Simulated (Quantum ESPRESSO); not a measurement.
# SrFeO3: parallel moments in the primitive cell, part 2 of 2

Aim: the moments that SrFeO3 holds when they start parallel.

Quantum ESPRESSO 7.5; PBE with U = 2.7 eV on Fe d (ortho-atomic projectors); plane waves with GBRV 1.5 PBE potentials, no spin-orbit coupling.

So far, absolute magnetization (μB): step 2 (start 1: ferro +) 4.16.

## (4) A faulty input

As a test, an input with a fault in it is run.

File pw.in:

```
&CONTROL
  calculation = 'scf'
  prefix = 'pwscf'
  outdir = './tmp'
  pseudo_dir = './pseudo'
  disk_io = 'nowf'
/
&SYSTEM
  ibrav = 0
  nat = 5
  ntyp = 3
  ecutwfc = 40
  ecutrho = 280
  nbnd = 33
  occupations = 'smearing'
  smearing = 'fd'
  degaus = 0.00734986
  nspin = 2
  starting_magnetization(1) = 0
  starting_magnetization(2) = 0.25
  starting_magnetization(3) = 0
/
&ELECTRONS
  conv_thr = 1d-08
  electron_maxstep = 50
  mixing_beta = 0.3
/
ATOMIC_SPECIES
Sr     87.6200 sr_pbe_v1.uspp.F.UPF
Fe     55.8450 fe_pbe_v1.5.uspp.F.UPF
O      15.9990 o_pbe_v1.2.uspp.F.UPF
CELL_PARAMETERS angstrom
   3.8288137933    0.0000000000    0.0000000000
   0.0000000000    3.8288137933    0.0000000000
   0.0000000000    0.0000000000    3.8288137933
ATOMIC_POSITIONS crystal
Sr      0.0000000000    0.0000000000    0.0000000000
Fe      0.5000000000    0.5000000000    0.5000000000
O       0.0000000000    0.5000000000    0.5000000000
O       0.5000000000    0.0000000000    0.5000000000
O       0.5000000000    0.5000000000    0.0000000000
K_POINTS automatic
6 6 6 0 0 0
HUBBARD {ortho-atomic}
U Fe-3d 2.7000
```

Command:

```sh
$ OMP_NUM_THREADS=1 mpirun -n 2 pw.x -nk 2 -in pw.in > pw.out
```

What it wrote:

```text
     [... lines left out ...]
Program PWSCF v.7.5 starts
     Error in routine  read_namelists (1):
      bad line in namelist &system: "  degaus = 0.00734986" (error could be in the previous line)
 %%%%%%%%%%%%%%%%%%%%%%%%%%%%%%%%%%%%%%%%%%%%%%%%%%%%%%%%%%%%%%%%%%%%%%%%%%%%%%
     stopping ...
```

Run time: 0.96 s. Hardware: 2 MPI ranks of Arm Neoverse N1, shared host; peak memory 0.05 GiB.

The input was rejected at the start.

The program's message: “read_namelists (1): bad line in namelist &system: " degaus = 0.00734986" (error could be in the previous line)”

A key was misspelt on purpose.

## (5) Energies of the orders

An order is kept where moments of 0.15 μB or more survive with the typed signs; meshes match where a doubled cell samples the same k points as the first cell.

Orders:

| start | final state | typed order kept | energy over the lowest (meV a seeded atom) | largest site moment (μB) | net moment (μB a cell of the first run) | mesh matched | CPU time (s) |
| --- | --- | --- | --- | --- | --- | --- | --- |
| ferro + | ferromagnetic | yes | 0 | 3.316 | 4.027 | yes | 80.51 |
| no spin polarisation | non-magnetic | - | 1880 | 0 | 0 | yes | 42.44 |

## (6) The lowest state again, with its states saved

pw.in: that of step 4 with these lines changed.

```diff
@@ -5,3 +5,3 @@
   pseudo_dir = './pseudo'
-  disk_io = 'nowf'
+  disk_io = 'low'
 /
@@ -9,2 +9,3 @@
   ibrav = 0
+  celldm(1) = 8
   nat = 5
@@ -13,6 +14,6 @@
   ecutrho = 280
-  nbnd = 33
+  nbnd = 37
   occupations = 'smearing'
   smearing = 'fd'
-  degaus = 0.00734986
+  degauss = 0.00734986
   nspin = 2
@@ -24,3 +25,3 @@
   conv_thr = 1d-08
-  electron_maxstep = 50
+  electron_maxstep = 150
   mixing_beta = 0.3
@@ -31,6 +32,6 @@
 O      15.9990 o_pbe_v1.2.uspp.F.UPF
-CELL_PARAMETERS angstrom
-   3.8288137933    0.0000000000    0.0000000000
-   0.0000000000    3.8288137933    0.0000000000
-   0.0000000000    0.0000000000    3.8288137933
+CELL_PARAMETERS alat
+   0.9044261814408    0.0000000000000    0.0000000000000
+   0.0000000000000    0.9044261814408    0.0000000000000
+   0.0000000000000    0.0000000000000    0.9044261814408
 ATOMIC_POSITIONS crystal
```

What it wrote:

```text
     [... lines left out ...]
Program PWSCF v.7.5 starts
     [... lines left out ...]
     number of atoms/cell      =            5
     [... lines left out ...]
     number of electrons       =        44.00
     number of Kohn-Sham states=           37
     kinetic-energy cutoff     =      40.0000  Ry
     charge density cutoff     =     280.0000  Ry
     scf convergence threshold =      1.0E-08
     [... lines left out ...]
     48 Sym. Ops., with inversion, found
     [... lines left out ...]
     number of k points=    20  Fermi-Dirac smearing, width (Ry)=  0.0073
     [... lines left out ...]
     iteration # 13     ecut=    40.00 Ry     beta= 0.30
     [... lines left out ...]
     Magnetic moment per site  (integrated on atomic sphere of radius R)
     atom   1 (R=0.264)  charge=  7.5397  magn=  0.0074
     atom   2 (R=0.187)  charge= 12.8107  magn=  3.3160
     atom   3 (R=0.187)  charge=  5.2839  magn=  0.1122
     atom   4 (R=0.187)  charge=  5.2839  magn=  0.1122
     atom   5 (R=0.187)  charge=  5.2839  magn=  0.1122
     [... lines left out ...]
     Tr[ns(  2)] (up, down, total) =   4.68288  1.09918  5.78206
     [... lines left out ...]
     the Fermi energy is    10.8490 ev
!    total energy              =    -417.56187865 Ry
     estimated scf accuracy    <          4.5E-10 Ry
     smearing contrib. (-TS)   =      -0.00155546 Ry
     [... lines left out ...]
     total magnetization       =     4.03 Bohr mag/cell
     absolute magnetization    =     4.16 Bohr mag/cell
     convergence has been achieved in  13 iterations
```

Elapsed: 48 s, on 2 MPI ranks; peak memory 0.29 GiB; 94 s of CPU time.

Read from the output:

```yaml
smearing_term_ts: 0.02116 eV
magnetization: 4.027 μB
absolute_magnetization: 4.159 μB
final_state: ferromagnetic
largest_moment: 3.316 μB
```

## (7) Projections on atomic orbitals

projwfc.x projects the saved states on orthogonalised atomic orbitals of the pseudopotential files.

What it wrote:

```text
[banner, memory and clock lines left out]
Program PROJWFC v.7.5 starts

     [... lines left out ...]
     IMPORTANT: XC functional enforced from input :
     Exchange-correlation= PBE
                           (   1   4   3   4   0   0   0)
     Any further DFT definition will be discarded
     Please, verify this is what you really want

     G-vector sticks info

     Check: negative core charge=   -0.000023

     negative rho (up, down):  3.380E-02 3.375E-02

     Gaussian broadening (read from input): ngauss,degauss=   0    0.010000

     Calling projwave ....

  Problem Sizes
  natomwfc =           38
  nbnd     =           37
  nkstot   =           40
  npwx     =         1647
  nkb      =           75

     Atomic states used for projection
     (read from pseudopotential files):

     state #   1: atom   1 (Sr ), wfc  1 (l=0 m= 1)
     state #   2: atom   1 (Sr ), wfc  2 (l=1 m= 1)
     state #   3: atom   1 (Sr ), wfc  2 (l=1 m= 2)
     state #   4: atom   1 (Sr ), wfc  2 (l=1 m= 3)
     state #   5: atom   1 (Sr ), wfc  3 (l=2 m= 1)
     state #   6: atom   1 (Sr ), wfc  3 (l=2 m= 2)
     state #   7: atom   1 (Sr ), wfc  3 (l=2 m= 3)
     state #   8: atom   1 (Sr ), wfc  3 (l=2 m= 4)
     state #   9: atom   1 (Sr ), wfc  3 (l=2 m= 5)
     state #  10: atom   1 (Sr ), wfc  4 (l=0 m= 1)
     state #  11: atom   1 (Sr ), wfc  5 (l=1 m= 1)
     state #  12: atom   1 (Sr ), wfc  5 (l=1 m= 2)
     state #  13: atom   1 (Sr ), wfc  5 (l=1 m= 3)
     state #  14: atom   2 (Fe ), wfc  1 (l=0 m= 1)
     state #  15: atom   2 (Fe ), wfc  2 (l=1 m= 1)
     state #  16: atom   2 (Fe ), wfc  2 (l=1 m= 2)
     state #  17: atom   2 (Fe ), wfc  2 (l=1 m= 3)
     state #  18: atom   2 (Fe ), wfc  3 (l=2 m= 1)
     state #  19: atom   2 (Fe ), wfc  3 (l=2 m= 2)
     state #  20: atom   2 (Fe ), wfc  3 (l=2 m= 3)
     state #  21: atom   2 (Fe ), wfc  3 (l=2 m= 4)
     state #  22: atom   2 (Fe ), wfc  3 (l=2 m= 5)
     state #  23: atom   2 (Fe ), wfc  4 (l=0 m= 1)
     state #  24: atom   2 (Fe ), wfc  5 (l=1 m= 1)
     state #  25: atom   2 (Fe ), wfc  5 (l=1 m= 2)
     state #  26: atom   2 (Fe ), wfc  5 (l=1 m= 3)
     state #  27: atom   3 (O  ), wfc  1 (l=0 m= 1)
     state #  28: atom   3 (O  ), wfc  2 (l=1 m= 1)
     state #  29: atom   3 (O  ), wfc  2 (l=1 m= 2)
     state #  30: atom   3 (O  ), wfc  2 (l=1 m= 3)
     state #  31: atom   4 (O  ), wfc  1 (l=0 m= 1)
     state #  32: atom   4 (O  ), wfc  2 (l=1 m= 1)
     state #  33: atom   4 (O  ), wfc  2 (l=1 m= 2)
     state #  34: atom   4 (O  ), wfc  2 (l=1 m= 3)
     state #  35: atom   5 (O  ), wfc  1 (l=0 m= 1)
     state #  36: atom   5 (O  ), wfc  2 (l=1 m= 1)
     state #  37: atom   5 (O  ), wfc  2 (l=1 m= 2)
     state #  38: atom   5 (O  ), wfc  2 (l=1 m= 3)

 [... projections of the bands left out ...]

Lowdin Charges:

     Atom #   1: total charge =   9.6572, s =  2.0353, p =  6.4629, d =  1.1590,
                 spin up      =   4.8330, s =  1.0174,
                 spin up      =   4.8330, p =  3.2315, pz=  1.0772, px=  1.0772, py=  1.0772,
                 spin up      =   4.8330, d =  0.5842, dz2=  0.1174, dxz=  0.1165, dyz=  0.1165, dx2-y2=  0.1174, dxy=  0.1165,
                 spin down    =   4.8241, s =  1.0180,
                 spin down    =   4.8241, p =  3.2314, pz=  1.0771, px=  1.0771, py=  1.0771,
                 spin down    =   4.8241, d =  0.5748, dz2=  0.1095, dxz=  0.1186, dyz=  0.1186, dx2-y2=  0.1095, dxy=  0.1186,
                 polarization =   0.0089, s = -0.0006, p =  0.0001, d =  0.0094,
     Atom #   2: total charge =  15.2036, s =  2.2782, p =  7.1434, d =  5.7821,
                 spin up      =   9.4169, s =  1.1507,
                 spin up      =   9.4169, p =  3.5832, pz=  1.1944, px=  1.1944, py=  1.1944,
                 spin up      =   9.4169, d =  4.6829, dz2=  0.8472, dxz=  0.9962, dyz=  0.9962, dx2-y2=  0.8472, dxy=  0.9962,
                 spin down    =   5.7868, s =  1.1275,
                 spin down    =   5.7868, p =  3.5601, pz=  1.1867, px=  1.1867, py=  1.1867,
                 spin down    =   5.7868, d =  1.0992, dz2=  0.2831, dxz=  0.1777, dyz=  0.1777, dx2-y2=  0.2831, dxy=  0.1777,
                 polarization =   3.6301, s =  0.0233, p =  0.0231, d =  3.5837,
     Atom #   3: total charge =   6.3557, s =  1.5983, p =  4.7575, d =  0.0000,
                 spin up      =   3.2431, s =  0.8088,
                 spin up      =   3.2431, p =  2.4342, pz=  0.8891, px=  0.6561, py=  0.8891,
                 spin up      =   3.2431, d =  0.0000, dz2=  0.0000, dxz=  0.0000, dyz=  0.0000, dx2-y2=  0.0000, dxy=  0.0000,
                 spin down    =   3.1127, s =  0.7894,
                 spin down    =   3.1127, p =  2.3232, pz=  0.8049, px=  0.7135, py=  0.8049,
                 spin down    =   3.1127, d =  0.0000, dz2=  0.0000, dxz=  0.0000, dyz=  0.0000, dx2-y2=  0.0000, dxy=  0.0000,
                 polarization =   0.1304, s =  0.0194, p =  0.1110, d =  0.0000,
     Atom #   4: total charge =   6.3557, s =  1.5983, p =  4.7575, d =  0.0000,
                 spin up      =   3.2431, s =  0.8088,
                 spin up      =   3.2431, p =  2.4342, pz=  0.8891, px=  0.8891, py=  0.6561,
                 spin up      =   3.2431, d =  0.0000, dz2=  0.0000, dxz=  0.0000, dyz=  0.0000, dx2-y2=  0.0000, dxy=  0.0000,
                 spin down    =   3.1127, s =  0.7894,
                 spin down    =   3.1127, p =  2.3232, pz=  0.8049, px=  0.8049, py=  0.7135,
                 spin down    =   3.1127, d =  0.0000, dz2=  0.0000, dxz=  0.0000, dyz=  0.0000, dx2-y2=  0.0000, dxy=  0.0000,
                 polarization =   0.1304, s =  0.0194, p =  0.1110, d =  0.0000,
     Atom #   5: total charge =   6.3557, s =  1.5983, p =  4.7575, d =  0.0000,
                 spin up      =   3.2431, s =  0.8088,
                 spin up      =   3.2431, p =  2.4342, pz=  0.6561, px=  0.8891, py=  0.8891,
                 spin up      =   3.2431, d =  0.0000, dz2=  0.0000, dxz=  0.0000, dyz=  0.0000, dx2-y2=  0.0000, dxy=  0.0000,
                 spin down    =   3.1127, s =  0.7894,
                 spin down    =   3.1127, p =  2.3232, pz=  0.7135, px=  0.8049, py=  0.8049,
                 spin down    =   3.1127, d =  0.0000, dz2=  0.0000, dxz=  0.0000, dyz=  0.0000, dx2-y2=  0.0000, dxy=  0.0000,
                 polarization =   0.1304, s =  0.0194, p =  0.1110, d =  0.0000,
     Spilling Parameter:   0.0016
```

Wall time 3 s (2 MPI ranks); peak memory 0.11 GiB; 5.5 s of CPU time.

| atom | moment in the sphere (μB) | Löwdin moment (μB) | Löwdin charge (e) |
| --- | --- | --- | --- |
| Sr1 | 0.007 | 0.009 | 9.657 |
| Fe2 | 3.316 | 3.630 | 15.204 |
| O3 | 0.112 | 0.130 | 6.356 |
| O4 | 0.112 | 0.130 | 6.356 |
| O5 | 0.112 | 0.130 | 6.356 |

## (8) Occupations of the corrected shells in the lowest state

Occupations of the Hubbard shells:

| block | type | shell | spin | electrons | occupation numbers |
| --- | --- | --- | --- | --- | --- |
| 2 | Fe | 3d | up | 4.683 | 0.847 0.847 0.996 0.996 0.996 |
| 2 | Fe | 3d | down | 1.099 | 0.178 0.178 0.178 0.283 0.283 |

## (9) Summary of results

```
state found                              : ferromagnetic (from ferro +)
largest site moment                      : 3.32 μB
state without moments (under the same U) : 1880 meV a seeded atom higher
```

What this shows: Under a U the spinless run pays the Hubbard penalty of a partly filled shell, so its energy overstates what forming the moments gains. The largest moment reads 3.32 μB in the sphere and 3.63 μB by Löwdin projection; a site moment hangs on how space is shared out. No opposed start was run, so this says nothing of the order that the crystal takes. Energies are free energies at an electronic temperature of 1160 K, which lowers moments and differences where the moments are itinerant. The smearing term is large for its width, so states at the Fermi level are partly filled: at this level the cell is a metal or has a gap of a few widths at most. Degenerate orbitals of a corrected shell are partly filled. Whether a state of lower symmetry lies under this one was not tested; under a U it often does.

[Logs and program files are shortened in this print: banners, set-up blocks, solver, clock and traceback lines can be left out without a mark of their own.]

[Logs are printed without paths, hosts, clocks, repeated set-up lines and the standing remarks that a program may print on its own settings, such as how far it seeks lower states.]

[Hosts, paths, dates, database ids (printed as entryN), source tags and the programs' standing remarks are cut or masked in the printed files.]

[Where a cell is said to come from a database of computed structures, the database is the Materials Project.]
